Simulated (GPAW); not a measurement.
**TlBr (Fm-3m): G0W0 with GPAW, start to end**

How does a plane-wave GW calculation on TlBr (Fm-3m) run from the first input to the gap?

Main program and level: GPAW 26.7.0; LDA and many-body steps on it, plane waves.

This is a report of a sequence of runs, with most program output left out.

### Step 1. The starting structure

The structure is cubic, space group Fm-3m (No. 225). The conventional cell has a = 6.684 Å, b = 6.684 Å, c = 6.684 Å, α = 90.00°, β = 90.00°, γ = 90.00°. Tl has 6 Br at 3.34 Å nearest. Br has 6 Tl at 3.34 Å nearest. Farther neighbours and most contacts between anions are not listed.

Structure file:

```cif
data_structure
_symmetry_space_group_name_H-M 'P 1'
_symmetry_Int_Tables_number 1
_cell_length_a 4.7264
_cell_length_b 4.7264
_cell_length_c 4.7264
_cell_angle_alpha 60.000
_cell_angle_beta 60.000
_cell_angle_gamma 60.000
_cell_volume 74.66
loop_
_atom_site_label
_atom_site_type_symbol
_atom_site_fract_x
_atom_site_fract_y
_atom_site_fract_z
_atom_site_occupancy
Tl1 Tl 0.00000 0.00000 0.00000 1
Br2 Br 0.50000 0.50000 0.50000 1
```

The cell and positions are those that the Materials Project relaxed with its own functionals (PBE, PBE+U or r2SCAN), kept fixed. This is not the form that TlBr usually takes at ambient conditions. Spin-orbit coupling is left out unless a step names it.

### Step 2. Ground state

This step: GPAW 26.7.0; DFT, LDA, plane waves, PAW.

The ground-state density comes first.

Input file run.py:

```python
import json
import numpy as np
from gpaw.mpi import world
from ase import Atoms
from gpaw import GPAW, PW, FermiDirac

atoms = Atoms(['Tl', 'Br'],
    cell=[[0.0000000000, 3.3420417635, 3.3420417635],
      [3.3420417635, 0.0000000000, 3.3420417635],
      [3.3420417635, 3.3420417635, 0.0000000000]],
    scaled_positions=[[0.0000000000, 0.0000000000, 0.0000000000],
      [0.5000000000, 0.5000000000, 0.5000000000]],
    pbc=(True, True, True))
calc = GPAW(mode=PW(450),
    xc='LDA',
    kpts={'size': (6, 6, 6), 'gamma': True},
    occupations=FermiDirac(0.001),
    nbands=-7,
    convergence={'density': 1e-6, 'bands': -3},
    maxiter=100,
    txt='gs.txt')
atoms.calc = calc
res = {'energy': atoms.get_potential_energy()}
kpts = calc.get_ibz_k_points()
res['kpts'] = kpts
res['eigenvalues'] = [calc.get_eigenvalues(kpt=k) for k in range(len(kpts))]
res['n_electrons'] = calc.get_number_of_electrons()
calc.write('gs.gpw')

if world.rank == 0:
    with open('result.json', 'w') as f:
        json.dump(res, f, default=lambda x: x.tolist())
```

Run with:

```
$ mpirun -n 4 gpaw python run.py
```

Elapsed: 4.9 s, on 4 MPI ranks of Arm Neoverse V1, shared host; peak memory 0.62 GiB.

This step gave:

```yaml
total_energy: -6.678 eV
gap: 1.916 eV
k_of_the_valence_top: 0.5, 0.5, 0.5
k_of_the_conduction_bottom: 0.5, 0.5, 0.5
least_direct_gap: 1.916 eV
```

The gap is direct, at (0.500, 0.500, 0.500).

### Step 3. Empty states on the mesh, 4×4×4 mesh, 353 bands

The sums over transitions need many empty states on a uniform mesh; this step solves for them.

Input file run.py:

```python
import json
import numpy as np
from gpaw.mpi import world
from gpaw import GPAW

calc = GPAW('gs.gpw').fixed_density(kpts={'size': (4, 4, 4), 'gamma': True},
    parallel={'domain': 1, 'band': 1},
    txt='nscf.txt')
calc.diagonalize_full_hamiltonian(nbands=353)
calc.write('full.gpw', mode='all')
res = {}
kpts = calc.get_ibz_k_points()
res['kpts'] = kpts
res['eigenvalues'] = [calc.get_eigenvalues(kpt=k) for k in range(len(kpts))]
res['n_electrons'] = calc.get_number_of_electrons()

if world.rank == 0:
    with open('result.json', 'w') as f:
        json.dump(res, f, default=lambda x: x.tolist())
```

Run with:

```
$ mpirun -n 4 gpaw python run.py
```

The job ended after 14 s (4 MPI ranks; peak memory 1.5 GiB).

This step gave:

| Property | Result |
| --- | --- |
| gap | 1.916 eV |
| k of the valence top | 0.5, 0.5, 0.5 |
| k of the conduction bottom | 0.5, 0.5, 0.5 |
| least direct gap | 1.916 eV |
| k points computed | 8 |
| lowest point of the top converged band, above the valence top | 153.0603 eV |

On this mesh the gap is 1.916 eV.

### Step 4. Screening and self-energy, 4×4×4 mesh, 159 bands, screening to 96 eV

G0W0 replaces the xc potential by the self-energy, built once from these orbitals. Only a window of levels is corrected, while the sums run over the empty bands that the input names.

This step: G0W0 on LDA, plane waves, PAW.

Input file run.py:

```python
import json
import numpy as np
from gpaw.mpi import world
from gpaw.response.g0w0 import G0W0

gw = G0W0('full.gpw',
    filename='gw',
    kpts=[0, 7],
    bands=(8, 12),
    ecut=96,
    nbands=159,
    integrate_gamma='WS',
    ppa=True)
gw.calculate()
res = {mode: {k: v for k, v in r.items() if k != 'sigma_eskwn'}
       for mode, r in gw.all_results.items()}

if world.rank == 0:
    with open('result.json', 'w') as f:
        json.dump(res, f, default=lambda x: x.tolist())
```

Run with:

```
$ mpirun -n 4 gpaw python run.py
```

Run time: 44 s. Hardware: 4 MPI ranks; peak memory 1.3 GiB.

Numbers from this step:

```yaml
g0w0_gap_on_the_points_computed: 3.042 eV
least_direct_g0w0_gap_on_the_computed_points: 3.042 eV
z_at_the_valence_top: 0.8002
z_at_the_conduction_bottom: 0.8305
starting_gap_on_the_mesh: 1.916 eV
k_of_the_valence_top: 0.5, 0.5, 0.5
k_of_the_conduction_bottom: 0.5, 0.5, 0.5
```

The gap on the mesh goes from 1.92 eV to 3.04 eV, a correction of +1.13 eV.

Limits: finite bands, cutoff and mesh; no spin-orbit coupling. v1 is the top filled band, c1 the lowest empty one. Levels before and after the correction, in eV, zero at the valence-band top of each column:

|  | conduction bottom | valence top |
| --- | --- | --- |
| Kohn-Sham | 1.92 | 0.00 |
| G0W0 | 3.04 | 0.00 |

|  | level | energy (eV) |
| --- | --- | --- |
| Kohn-Sham | (0.5 0.5 0.5) v2 | -1.433 |
| Kohn-Sham | (0.5 0.5 0.5) v1 | 0.000 |
| Kohn-Sham | (0.5 0.5 0.5) c1 | 1.916 |
| Kohn-Sham | (0.5 0.5 0.5) c2 | 3.962 |
| G0W0 | (0.5 0.5 0.5) v2 | -1.713 |
| G0W0 | (0.5 0.5 0.5) v1 | 0.000 |
| G0W0 | (0.5 0.5 0.5) c1 | 3.042 |
| G0W0 | (0.5 0.5 0.5) c2 | 5.315 |

### Step 5. Where the time went

Times are wall times on 4 MPI ranks of Arm Neoverse V1, shared host, good to a factor of about two.

| step | time | share | memory (GiB) |
| --- | --- | --- | --- |
| ground state | 4.9 s | 8 % | 0.62 |
| empty states on the mesh | 14 s | 22 % | 1.5 |
| screening and self-energy | 44 s | 70 % | 1.3 |

### Step 6. Outcome

```
LDA gap              : 1.92 eV, direct
G0W0 gap on the mesh : 3.04 eV
GW settings          : 4×4×4 mesh, 159 bands, screening to 96 eV, Godby-Needs plasmon pole
known limits         : not at the basis limit; no spin-orbit coupling
```

**Reading.** G0W0 moves the gap on the mesh from 1.92 eV to 3.04 eV (+1.13 eV), with Z of 0.80 and 0.83 at the edges. Only 2 of the mesh's irreducible points were corrected, so a valley elsewhere could overtake. The dearest step here is «screening and self-energy». Bands and cutoff are finite, so the gap is not at the basis limit. The miss can reach some tenths of an eV and take either sign; the mesh is an error of its own. These stock PAW sets were not made for GW; the filled d or f shell of Br lies in the frozen core, which bears on start and correction. In the G0W0 run levels were corrected at 2 k points alone, so a gap called «on the mesh» is the least over those, and an edge elsewhere would be missed. Where an edge is built on 6p states of lead, bismuth or thallium, scalar-relativistic gaps usually stand too wide, by a few tenths to over one eV. The many-body steps are scalar-relativistic: spin-orbit coupling is not in them.

[Paths, hosts, dates, memory and timing lines, banners, echoed tables and standing remarks are left out of the program output.]

[Logs are printed without paths, hosts, clocks, repeated set-up lines and the standing remarks that a program may print on its own settings, such as how far it seeks lower states.]

[Runs of the session that timed out or met a known fault of the program may be left out.]

[Hosts, paths, dates, database ids (printed as entryN), source tags and the programs' standing remarks are cut or masked in the printed files.]
